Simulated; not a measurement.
# MgO (Fm-3m): Cd_Mg, q = 0

One charge state (0) of a substitutional impurity in MgO (Fm-3m), run in a cell of 54 host atoms with 1 Mg taken out and 1 Cd put in.

Method: plane-wave PAW DFT, r2SCAN; relaxation and single points of a defect supercell.

## 1. The starting structure

The cell holds 54 atoms: 26 Mg, 27 O and 1 Cd. Its edges and angles: a = 8.925 Å, b = 8.925 Å, c = 8.925 Å, α = 60.0°, β = 60.0°, γ = 60.0°. It derives from MgO (space group Fm-3m). Nearest the centre at fractional (0.667, 0.667, 0.333): Cd51 at 0.00 Å, O28 at 2.10 Å, O44 at 2.10 Å, O32 at 2.10 Å, O34 at 2.10 Å, O46 at 2.10 Å, O50 at 2.10 Å, Mg9 at 2.98 Å.

Screening for the image-charge correction: ε∞ = 3.24, ε0 = 10.37, from a response run on this crystal (DFPT, PBEsol) at that run's own cell.

The cell's shortest repeat is 8.9 Å.

## 2. Relaxation, r2SCAN

Random displacements of about 0.05 Å break the site symmetry at the start, so that the relaxation can reach a distorted minimum if there is one. Forces are taken at one point at (¼, ¼, ¼).

q0.relax/input.yaml

```yaml
crystal:
  lattice:
    - [0.0, 6.31124291, 6.31124291]
    - [6.31124291, 0.0, 6.31124291]
    - [6.31124291, 6.31124291, 0.0]
  atoms:
    - { symbol: Mg, position: [0.0, 0.0, 0.0] }
    - { symbol: O, position: [0.16666667, 0.16666667, 0.16666667] }
    - { symbol: Mg, position: [0.0, 0.0, 0.33333333] }
    - { symbol: O, position: [0.16666667, 0.16666667, 0.5] }
    - { symbol: Mg, position: [0.0, 0.0, 0.66666667] }
    - { symbol: O, position: [0.16666667, 0.16666667, 0.83333333] }
    - { symbol: Mg, position: [0.0, 0.33333333, 0.0] }
    - { symbol: O, position: [0.16666667, 0.5, 0.16666667] }
    - { symbol: Mg, position: [0.0, 0.33333333, 0.33333333] }
    - { symbol: O, position: [0.16666667, 0.5, 0.5] }
    - { symbol: Mg, position: [0.0, 0.33333333, 0.66666667] }
    - { symbol: O, position: [0.16666667, 0.5, 0.83333333] }
    - { symbol: Mg, position: [0.0, 0.66666667, 0.0] }
    - { symbol: O, position: [0.16666667, 0.83333333, 0.16666667] }
    - { symbol: Mg, position: [0.0, 0.66666667, 0.33333333] }
    - { symbol: O, position: [0.16666667, 0.83333333, 0.5] }
    - { symbol: Mg, position: [0.0, 0.66666667, 0.66666667] }
    - { symbol: O, position: [0.16666667, 0.83333333, 0.83333333] }
    - { symbol: Mg, position: [0.33333333, 0.0, 0.0] }
    - { symbol: O, position: [0.5, 0.16666667, 0.16666667] }
    - { symbol: Mg, position: [0.33333333, 0.0, 0.33333333] }
    - { symbol: O, position: [0.5, 0.16666667, 0.5] }
    - { symbol: Mg, position: [0.33333333, 0.0, 0.66666667] }
    - { symbol: O, position: [0.5, 0.16666667, 0.83333333] }
    - { symbol: Mg, position: [0.33333333, 0.33333333, 0.0] }
    - { symbol: O, position: [0.5, 0.5, 0.16666667] }
    - { symbol: Mg, position: [0.33333333, 0.33333333, 0.33333333] }
    - { symbol: O, position: [0.5, 0.5, 0.5] }
    - { symbol: Mg, position: [0.33333333, 0.33333333, 0.66666667] }
    - { symbol: O, position: [0.5, 0.5, 0.83333333] }
    - { symbol: Mg, position: [0.33333333, 0.66666667, 0.0] }
    - { symbol: O, position: [0.5, 0.83333333, 0.16666667] }
    - { symbol: Mg, position: [0.33333333, 0.66666667, 0.33333333] }
    - { symbol: O, position: [0.5, 0.83333333, 0.5] }
    - { symbol: Mg, position: [0.33333333, 0.66666667, 0.66666667] }
    - { symbol: O, position: [0.5, 0.83333333, 0.83333333] }
    - { symbol: Mg, position: [0.66666667, 0.0, 0.0] }
    - { symbol: O, position: [0.83333333, 0.16666667, 0.16666667] }
    - { symbol: Mg, position: [0.66666667, 0.0, 0.33333333] }
    - { symbol: O, position: [0.83333333, 0.16666667, 0.5] }
    - { symbol: Mg, position: [0.66666667, 0.0, 0.66666667] }
    - { symbol: O, position: [0.83333333, 0.16666667, 0.83333333] }
    - { symbol: Mg, position: [0.66666667, 0.33333333, 0.0] }
    - { symbol: O, position: [0.83333333, 0.5, 0.16666667] }
    - { symbol: Mg, position: [0.66666667, 0.33333333, 0.33333333] }
    - { symbol: O, position: [0.83333333, 0.5, 0.5] }
    - { symbol: Mg, position: [0.66666667, 0.33333333, 0.66666667] }
    - { symbol: O, position: [0.83333333, 0.5, 0.83333333] }
    - { symbol: Mg, position: [0.66666667, 0.66666667, 0.0] }
    - { symbol: O, position: [0.83333333, 0.83333333, 0.16666667] }
    - { symbol: Cd, position: [0.66666667, 0.66666667, 0.33333333] }
    - { symbol: O, position: [0.83333333, 0.83333333, 0.5] }
    - { symbol: Mg, position: [0.66666667, 0.66666667, 0.66666667] }
    - { symbol: O, position: [0.83333333, 0.83333333, 0.83333333] }
  host:
    repeats: [3, 3, 3]
    atoms:
      - { symbol: Mg, position: [0.0, 0.0, 0.0] }
      - { symbol: O, position: [0.5, 0.5, 0.5] }
basis:
  ecutwfc: 500
  xc_grid: 2
hamiltonian:
  xc: r2scan
  pseudopotentials: { kind: paw, paw: { folder: soft_1 } }
kpoints:
  mp_grid: { grid: [1, 1, 1], shift: [0.25, 0.25, 0.25] }
scf:
  occupations: { method: fixed }
  max_iter: 60
output:
  forces: true
  charged_corrections:
    epsilon: 3.24
    static_epsilon: 10.37
    defect_position: [0.666667, 0.666667, 0.333333]
relax:
  f_tol: 0.02
  max_steps: 80
  random_displacement: { amplitude: 0.05, seed: 9992 }
checkpoint:
  write: "../q0.relax.run"
  compress: false
  write_wavefunctions: true
  write_every: 100000
```

The run is started by

```
$ dft run input.yaml --threads 4 --pin off --max-ram 7536MiB --backend cpu --events-out ev --progress --plain --runs-dir out
```

Numbers of over 12 decimals in the logs are rounded to 6 here.

The program printed:

```text
[... repeated set-up lines and file paths are left out, and long positions are rounded to six places ...]
Engine: dft, aarch64-unknown-linux-gnu
Pseudopotentials: kind: paw
Pseudopotential: Mg, paw, valence charge 10, recommended cutoff 500 eV (meta_gga), soft_1/Mg.paw
Pseudopotential: O, paw, valence charge 6, recommended cutoff 500 eV (meta_gga), soft_1/O.paw
Pseudopotential: Cd, paw, valence charge 20, recommended cutoff 500 eV (meta_gga), soft_1/Cd.paw
Functional definition: r2SCAN
  parameter k0 = 0.174
  parameter k1 = 0.065
  parameter a1 = 4.9479
  exchange = r2scan_x(k0 = k0, k1 = k1, a1 = a1)
  correlation = r2scan_c
Crystal: 54 atoms, lattice volume = 502.776 Å³
Basis set: ecut = 500 eV, 12675 PW (Γ), exchange–correlation on 144×144×144 points (8 copies of the dense FFT grid, shifted against one another)
Bands: 275, of which v1, the nominal top of the filled ones, is band 221 counted from 1 (220 counted from 0)
Symmetry: 1 space group operations
k-points: 1
Non-local potential: Mg, projectors of the file, l = 0: 3, l = 1: 2, l = 2: 1
Non-local potential: O, projectors of the file, l = 0: 2, l = 1: 2, l = 2: 1
Non-local potential: Cd, projectors of the file, l = 0: 3, l = 1: 2, l = 2: 2, l = 3: 1
PAW form: soft (Blöchl's): semilocal exchange-correlation on the pseudo side does not see the compensation charge
PAW frozen core: Mg, regenerated for the run's functional (the file was generated under x = pbe(κ = 0.804, μ = 0.219515), c = pbe(β = 0.066725))
PAW frozen core: O, regenerated for the run's functional (the file was generated under x = pbe(κ = 0.804, μ = 0.219515), c = pbe(β = 0.066725))
PAW frozen core: Cd, regenerated for the run's functional (the file was generated under x = pbe(κ = 0.804, μ = 0.219515), c = pbe(β = 0.066725))
PAW one-centre angular grid: Mg, 302 points (default); XC on 224 Gauss nodes
PAW one-centre angular grid: O, 302 points (default); XC on 160 Gauss nodes
PAW one-centre angular grid: Cd, 590 points (default); XC on 160 Gauss nodes
Initial density: superposition of atomic densities (chi_scale 0.1, normalization cell, long waves kept (reshape's long-wave potential 0.14 eV rms))
Initial wavefunctions: pseudopotential atomic-orbital guess
Functional: x = r2scan, c = r2scan; τ floored in thin density (d = 2e-4 eV/Å³)
SCF iter   1: F=—  HF=-73778.905703 eV  |F-HF|=—  |Δ(HF+E_count)|=         —  Δρ=8.16e-2  dr2=1.90e1  dr2_τ=1.93e0  ethr=3.10e-3  ⟨swp⟩=4.0  Hψ=793  notcnv=0  defer=52
preconditioner: auto → Resta (q_TF=auto, 2.670 Å⁻¹)  ε∞=3.1  [insulator: Δε(μ)=4.933 eV  Ē_g=17.102 eV  n_scr=168 (ndim 8)  ℏωp=24.9 eV  f_vac=0.000  ε∞_Penn≈3.1]
SCF iter   2: F=—  HF=-73785.280167 eV  |F-HF|=—  |Δ(HF+E_count)|=    6.37e0  Δρ=4.02e-2  dr2=5.08e0  dr2_τ=2.96e-1  ethr=3.10e-3  ⟨swp⟩=2.0  Hψ=524  notcnv=0  defer=46
SCF iter   3: F=—  HF=-73788.821648 eV  |F-HF|=—  |Δ(HF+E_count)|=    3.54e0  Δρ=1.06e-2  dr2=3.13e-1  dr2_τ=3.83e-2  ethr=1.15e-3  ⟨swp⟩=2.0  Hψ=412  notcnv=0  defer=52
SCF iter   4: F=—  HF=-73789.072466 eV  |F-HF|=—  |Δ(HF+E_count)|=   2.51e-1  Δρ=2.72e-3  dr2=3.12e-2  dr2_τ=3.65e-3  ethr=7.08e-5  ⟨swp⟩=2.0  Hψ=518  notcnv=0  defer=52
SCF iter   5: F=—  HF=-73789.073743 eV  |F-HF|=—  |Δ(HF+E_count)|=   1.28e-3  Δρ=7.97e-4  dr2=1.61e-3  dr2_τ=1.93e-4  ethr=7.06e-6  ⟨swp⟩=2.0  Hψ=453  notcnv=0  defer=52
SCF iter   6: F=—  HF=-73789.076507 eV  |F-HF|=—  |Δ(HF+E_count)|=   2.76e-3  Δρ=2.51e-4  dr2=1.96e-4  dr2_τ=2.21e-5  ethr=3.63e-7  ⟨swp⟩=2.0  Hψ=453  notcnv=0  defer=52
SCF iter   7: F=-73789.076550 eV  HF=-73789.076545 eV  |F-HF|=4.59e-6  |Δ(HF+E_count)|=   3.85e-5  Δρ=5.10e-5  dr2=6.92e-6  dr2_τ=9.98e-7  ethr=2.26e-9  ⟨swp⟩=3.0  Hψ=845  notcnv=0
SCF 1 converged in 7 iterations: F = -73789.076550 eV  dr2 = 6.92e-6
  greatest PAW one-centre occupation: 1.002 electrons in one spin orbital (limit 2), on the Cd atom at site 50 (counted from 0), in its partial waves of l = 1
relax step   1: F+E_penalty+E_count = -73789.07654964 eV  Δ(F+E_penalty+E_count) = +0.000e0 eV  max|allowed force component| = 4.218e0 eV/Å  Δτ_max = 0.0000 Å  (7 SCF iters, dr2 threshold 1.00e-5 eV, accepted)
[... the SCF cycles and remarks between the steps are left out from here to the last step ...]
relax step   2: F+E_penalty+E_count = -73790.74901361 eV  Δ(F+E_penalty+E_count) = -1.672e0 eV  max|allowed force component| = 1.042e0 eV/Å  Δτ_max = 0.1272 Å  (6 SCF iters, dr2 threshold 1.00e-4 eV, accepted)
relax step   3: F+E_penalty+E_count = -73791.08012698 eV  Δ(F+E_penalty+E_count) = -3.311e-1 eV  max|allowed force component| = 5.141e-2 eV/Å  Δτ_max = 0.0512 Å  (6 SCF iters, dr2 threshold 6.79e-5 eV, accepted)
relax step   4: F+E_penalty+E_count = -73791.08012853 eV  Δ(F+E_penalty+E_count) = -1.552e-6 eV  max|allowed force component| = 5.170e-2 eV/Å  Δτ_max = 0.0000 Å  (4 SCF iters, accepted)
relax step   5: F+E_penalty+E_count = -73791.08031854 eV  Δ(F+E_penalty+E_count) = -1.900e-4 eV  max|allowed force component| = 6.605e-2 eV/Å  Δτ_max = 0.0107 Å  (6 SCF iters, accepted)
relax step   6: F+E_penalty+E_count = -73791.08139407 eV  Δ(F+E_penalty+E_count) = -1.076e-3 eV  max|allowed force component| = 7.693e-3 eV/Å  Δτ_max = 0.0074 Å  (4 SCF iters, dr2 threshold 4.36e-6 eV, accepted)
iter 1 solved again at ethr=2.40e-10 eV; its pass at ethr=3.10e-3 eV (dr2=1.06e-6 eV) is discarded
SCF iter   1: F=—  HF=-73791.081394 eV  |F-HF|=—  |Δ(HF+E_count)|=         —  Δρ=2.05e-5  dr2=1.06e-6  dr2_τ=1.49e-7  ethr=2.40e-10  ⟨swp⟩=1.0  Hψ=675  notcnv=0  defer=45
SCF iter   2: F=—  HF=-73791.081394 eV  |F-HF|=—  |Δ(HF+E_count)|=   5.41e-7  Δρ=1.13e-5  dr2=3.22e-7  dr2_τ=2.74e-8  ethr=2.40e-10  ⟨swp⟩=2.0  Hψ=316  notcnv=0  defer=45
SCF iter   3: F=-73791.081394 eV  HF=-73791.081394 eV  |F-HF|=3.64e-9  |Δ(HF+E_count)|=   1.60e-7  Δρ=2.23e-6  dr2=1.74e-8  dr2_τ=2.27e-9  ethr=2.26e-11  ⟨swp⟩=4.0  Hψ=831  notcnv=0
SCF 7 converged in 3 iterations: F = -73791.081394 eV  dr2 = 1.74e-8
relax step   7: F+E_penalty+E_count = -73791.08139430 eV  Δ(F+E_penalty+E_count) = -2.300e-7 eV  max|allowed force component| = 7.841e-3 eV/Å  Δτ_max = 0.0000 Å  (3 SCF iters, accepted)
NSCF: frozen V_eff on 1 k-points
the band table was solved once a step of the walk had ended and its energy, with any forces and stress, was formed, with the checks that follow a solve (1133 applications of the Hamiltonian). They found nothing against the state; [...]
iter 1 solved again at ethr=3.95e-12 eV; its pass at ethr=3.10e-3 eV (dr2=1.75e-8 eV) is discarded
SCF iter   1: F=—  HF=-73791.081394 eV  |F-HF|=—  |Δ(HF+E_count)|=         —  Δρ=2.23e-6  dr2=1.74e-8  dr2_τ=2.27e-9  ethr=3.95e-12  ⟨swp⟩=1.0  Hψ=766  notcnv=0
SCF iter   2: F=-73791.081394 eV  HF=-73791.081394 eV  |F-HF|=1.44e-9  |Δ(HF+E_count)|=  2.91e-10  Δρ=8.78e-7  dr2=3.30e-9  dr2_τ=3.88e-10  ethr=3.94e-12  ⟨swp⟩=3.0  Hψ=607  notcnv=0
SCF 8 converged in 2 iterations: F = -73791.081394 eV  dr2 = 3.30e-9
NSCF: frozen V_eff on 1 k-points
the band table was solved once a step of the walk had ended and its energy, with any forces and stress, was formed, with the checks that follow a solve (799 applications of the Hamiltonian). They found nothing against the state; [...]
SCF converged after 2 iterations
Free energy (F): -73791.081394 eV
Harris-Foulkes:  -73791.081394 eV  (|F-HF|=1.44e-9)
Internal energy: -73791.081394 eV  (E = F + TS)
E sigma→0 (E₀):  -73791.081394 eV
Fermi energy:    8.351630 eV
--- Per-component energies (eV) ---
  E_band       = -8434.393406
  E_kinetic    = 6983.201072
  E_local      = -47169.294461  (includes V_loc(G=0)·N_el)
  E_nonlocal   = 6591.557347
  E_hartree    = 16116.476125
  E_xc         = -2789.956341
  E_vxc        = -4020.387292  (∫ρ·V_xc dr)
  E_paw        = -16489.291650  (= ΣΔE_a)
  E_vpaw       = -3309.321475  (= ΣTr[D̂ρ^β])
  E_aug_tail   = 0.007540  (compensation charges beyond the density's cutoff)
  E_vtau       = 256.891802  (kinetic-family band-sum trace: ∫τ·v_τ [+ j·A + Jᵃ·Aᵃ] dr)
  E_ewald      = -37031.672443
  E_core_change = -2.108585  (= ΣΔE_core)
  E_smearing   = -0.000000  (= −TS)
  E_closure    = 0.000000  (closes the sum)
  Σ components = -73791.081394   (vs F -73791.081394, Δ=0.00e0)
--- Forces (eV/Å), atoms counted from 1 ---
  atom   1  Mg     0.00151588     0.00376218     0.00039400
  atom   2  O     -0.00125176    -0.00061545    -0.00078732
  [... 25 atoms left out ...]
  atom  28  O     -0.00091003    -0.00082575     0.00208895
  [... 3 atoms left out ...]
  atom  32  O     -0.00173000     0.00078334    -0.00239390
  [... 1 atom left out ...]
  atom  34  O     -0.00123309     0.00020158     0.00061896
  atom  35  Mg    -0.00415000    -0.00535138    -0.00315806
  [... 8 atoms left out ...]
  atom  44  O      0.00606282    -0.00053781    -0.00203050
  [... 1 atom left out ...]
  atom  46  O      0.00404410    -0.00172413     0.00316286
  atom  47  Mg    -0.00654825    -0.00269856     0.00071347
  [... 2 atoms left out ...]
  atom  50  O      0.00104667    -0.00023051    -0.00297234
  atom  51  Cd    -0.00686418     0.00436376    -0.00170562
  [... 1 atom left out ...]
  atom  53  Mg    -0.00292399    -0.00049870    -0.00047975
  [... 1 atom left out ...]
  max |Σ_I F_I| component: 2.36e-2 eV/Å
--- Band table (eV) ---
  k-point 0: bands = ["-94.0476", "-66.8649", "-66.8629", "-66.8625", [... 267 left out ...] "21.6233", "21.6569", "21.8224", "21.8480"]
--- Relaxed structure (7 steps of the walk, 7 accepted, 0 SCFs on fresh bases) ---
  F+E_penalty+E_count = -73791.08139430 eV   max|allowed force component| = 7.841e-3 eV/Å
  atoms:
    - { symbol: Mg, position: [0.001357, 0.002034, -0.001598] }
    - { symbol: O, position: [0.166677, 0.167293, 0.166464] }
    [... 25 atoms left out ...]
    - { symbol: O, position: [0.490784, 0.491474, 0.508519] }
    [... 3 atoms left out ...]
    - { symbol: O, position: [0.490815, 0.842674, 0.157299] }
    [... 1 atom left out ...]
    - { symbol: O, position: [0.491283, 0.843125, 0.509023] }
    - { symbol: Mg, position: [0.331100, 0.667307, 0.668753] }
    [... 8 atoms left out ...]
    - { symbol: O, position: [0.842066, 0.491487, 0.157236] }
    [... 1 atom left out ...]
    - { symbol: O, position: [0.842497, 0.491915, 0.508957] }
    - { symbol: Mg, position: [0.666642, 0.331767, 0.668744] }
    [... 2 atoms left out ...]
    - { symbol: O, position: [0.842541, 0.843106, 0.157787] }
    - { symbol: Cd, position: [0.666591, 0.667371, 0.333133] }
    [... 1 atom left out ...]
    - { symbol: Mg, position: [0.666746, 0.667381, 0.668727] }
    [... 1 atom left out ...]
```

It took 63 s on 4 threads of Arm Neoverse V2, shared host; peak memory 1.5 GiB; 3.9 min of CPU time.

Step by step:

```
step  energy less that of the first step (eV)  largest force component (eV/Å)
   1                                   0.0000                          4.2182
   2                                  -1.6725                          1.0424
   3                                  -2.0036                          0.0514
   4                                  -2.0036                          0.0517
   5                                  -2.0038                          0.0661
   6                                  -2.0048                          0.0077
   7                                  -2.0048                          0.0078
```

The atoms that moved most (Å, from the sites as typed, ahead of the random displacement, the mean shift of all atoms taken out):

| atom | dx | dy | dz | length |
| --- | --- | --- | --- | --- |
| O34 | 0.116 | 0.003 | 0.003 | 0.116 |
| O44 | -0.116 | -0.003 | -0.003 | 0.116 |
| O50 | 0.003 | 0.003 | 0.116 | 0.116 |
| O28 | -0.003 | -0.003 | -0.116 | 0.116 |
| O32 | -0.003 | -0.116 | -0.003 | 0.116 |
| O46 | 0.003 | 0.116 | 0.003 | 0.116 |
| Mg53 | 0.015 | 0.015 | 0.001 | 0.021 |
| Mg33 | -0.001 | -0.014 | -0.015 | 0.021 |

The largest force component ends at 0.0078 eV/Å, within the tolerance of 0.02 eV/Å. The energy fell by 2.00 eV, counted from the randomly displaced start.

Neighbours of Cd51 at the end:

```
atom  distance (Å)
 O32         2.219
 O34         2.219
 O50         2.220
 O28         2.220
 O46         2.220
 O44         2.220
Mg21         2.995
Mg37         2.995
Mg35         2.995
Mg39         2.995
Mg47         2.995
Mg13         2.995
Mg33         2.996
 Mg9         2.996
Mg15         2.996
Mg49         2.996
```

[end of part 1 of 2]

[Logs are printed without paths, hosts, clocks, repeated set-up lines and the standing remarks that a program may print on its own settings, such as how far it seeks lower states.]

[Hosts, paths, dates, database ids (printed as entryN), source tags and the programs' standing remarks are cut or masked in the printed files.]

[A defect's name tells the site on which it was built; relaxed atoms can leave that site.]

[For some hosts the program warned that the k-mesh of the response run may be too coarse for force constants and the static dielectric constant; such warnings are not shown here.]
